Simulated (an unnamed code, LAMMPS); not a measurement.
**What do other settings change for liquid mixture of dimethyl sulfoxide and formic acid at 300 K (235 atoms)?**

Density of this cell: 1.12 g/cm³. The cell holds 235 atoms: 47 C, 20 S, 34 O and 134 H. Cell: a = 14.089 Å, b = 14.089 Å, c = 14.089 Å, α = 90.0°, β = 90.0°, γ = 90.0°. 20 dimethyl sulfoxide, 7 formic acid placed at random, at 1.12 g/cm³; overlaps pushed apart, then 10 ps at 450 K with MMFF94 bonds, angles, torsions, charges and radii (Halgren, J. Comput. Chem. 17, 490 (1996)) in harmonic and 12-6 forms. Snapshot after 20 ps at 300 K and fixed volume.

Geometry: as in the input.

Reference run: Kohn-Sham DFT, PBE+D3(BJ), PAW (set soft_2), plane waves (unnamed code), cutoff 420 eV, Γ point, fixed occupations.

| Quantity | Value |
| --- | --- |
| r.m.s. force component | 0.7957 eV/Å |
| pressure | 0.5193 GPa |
| gap (highest filled to lowest empty level) | 3.32 eV |
| SCF cycles | 11 |
| time | 22 s on 8 threads of Intel Xeon Platinum 8488C (Sapphire Rapids), shared host |

Q: Estimate how much each variant changes the results, and its time and memory.
- functional revPBE+D3(BJ)
- support functions medium
- k-mesh 2×2×2
- functional PBEsol+D3(BJ)
- functional RPBE+D3(BJ)
- spin polarised
- charge -1 (smearing 0.025 eV, spin polarised)
- support functions low

Each row is set against the plane-wave reference (Kohn-Sham DFT, PBE+D3(BJ), PAW (set soft_2), plane waves; r.m.s. force component 0.796 eV/Å). Energies are set beside the reference only for runs with its functional, potentials and electron count. Times are for 8 threads of Intel Xeon Platinum 8488C (Sapphire Rapids), shared host. The reference's time includes ELF and grids, which some other runs skip.

```tsv
run	Δ force, r.m.s. (meV/Å)	share of r.m.s. force (%)	Δ energy (meV/atom)	Δ pressure (GPa)	Δ gap (eV)	cycles	time	host memory (GiB)
reference	-	-	-	-	-	11	22 s	4.2
functional revPBE+D3(BJ)	64.4	8.09	-	0.286	0.0617	11	22 s	4.2
support functions medium	6.07	0.763	-3.74	-0.0355	4.0e-4	15	1.9 min	6.6
k-mesh 2×2×2	0.302	0.0379	0.0625	-4.0e-4	-0.0083	11	3.5 min	12
functional PBEsol+D3(BJ)	133	16.8	-	-0.517	-0.0529	11	22 s	4.2
functional RPBE+D3(BJ)	75.1	9.44	-	0.113	0.0751	11	22 s	4.2
spin polarised §	0.016	0.002	0	0	0	14	27 s	4.8
charge -1 (smearing 0.025 eV, spin polarised)	141	17.8	-	-	-	39	95 s	7.3
support functions low	6.22	0.782	-3.74	-0.0356	8.0e-4	13	1.7 min	6.4
```

§ No starting moments were typed, so this run doesn't test for magnetism.

Among the changes of functional, dispersion, potentials or spin set against this reference that can be judged, functional PBEsol+D3(BJ) moves the forces most, by 133 meV/Å r.m.s. (17 %). Left aside here: spin polarised (0.016 meV/Å). Among numerical settings the force difference runs from 0.30 meV/Å (k-mesh 2×2×2) to 6.2 meV/Å (support functions low). At 235 atoms the fastest of the runs at a preset level, support functions low, takes roughly 4.6 times the time of plane waves (whose run also made extra analyses, so the like-for-like ratio is larger), in 13 SCF cycles against 11. Differences between support functions and plane waves include what basis error the plane-wave run still has. 

[Logs are printed without paths, hosts, clocks, repeated set-up lines and the standing remarks that a program may print on its own settings, such as how far it seeks lower states.]

[Hosts, paths, dates, database ids (printed as entryN), source tags and the programs' standing remarks are cut or masked in the printed files.]

[The MMFF94 radii named for the starting cell were scaled by 0.96; in molecules described by MMFF94, hydrogen bound to N, O or S took a small fixed 12-6 site in their place.]
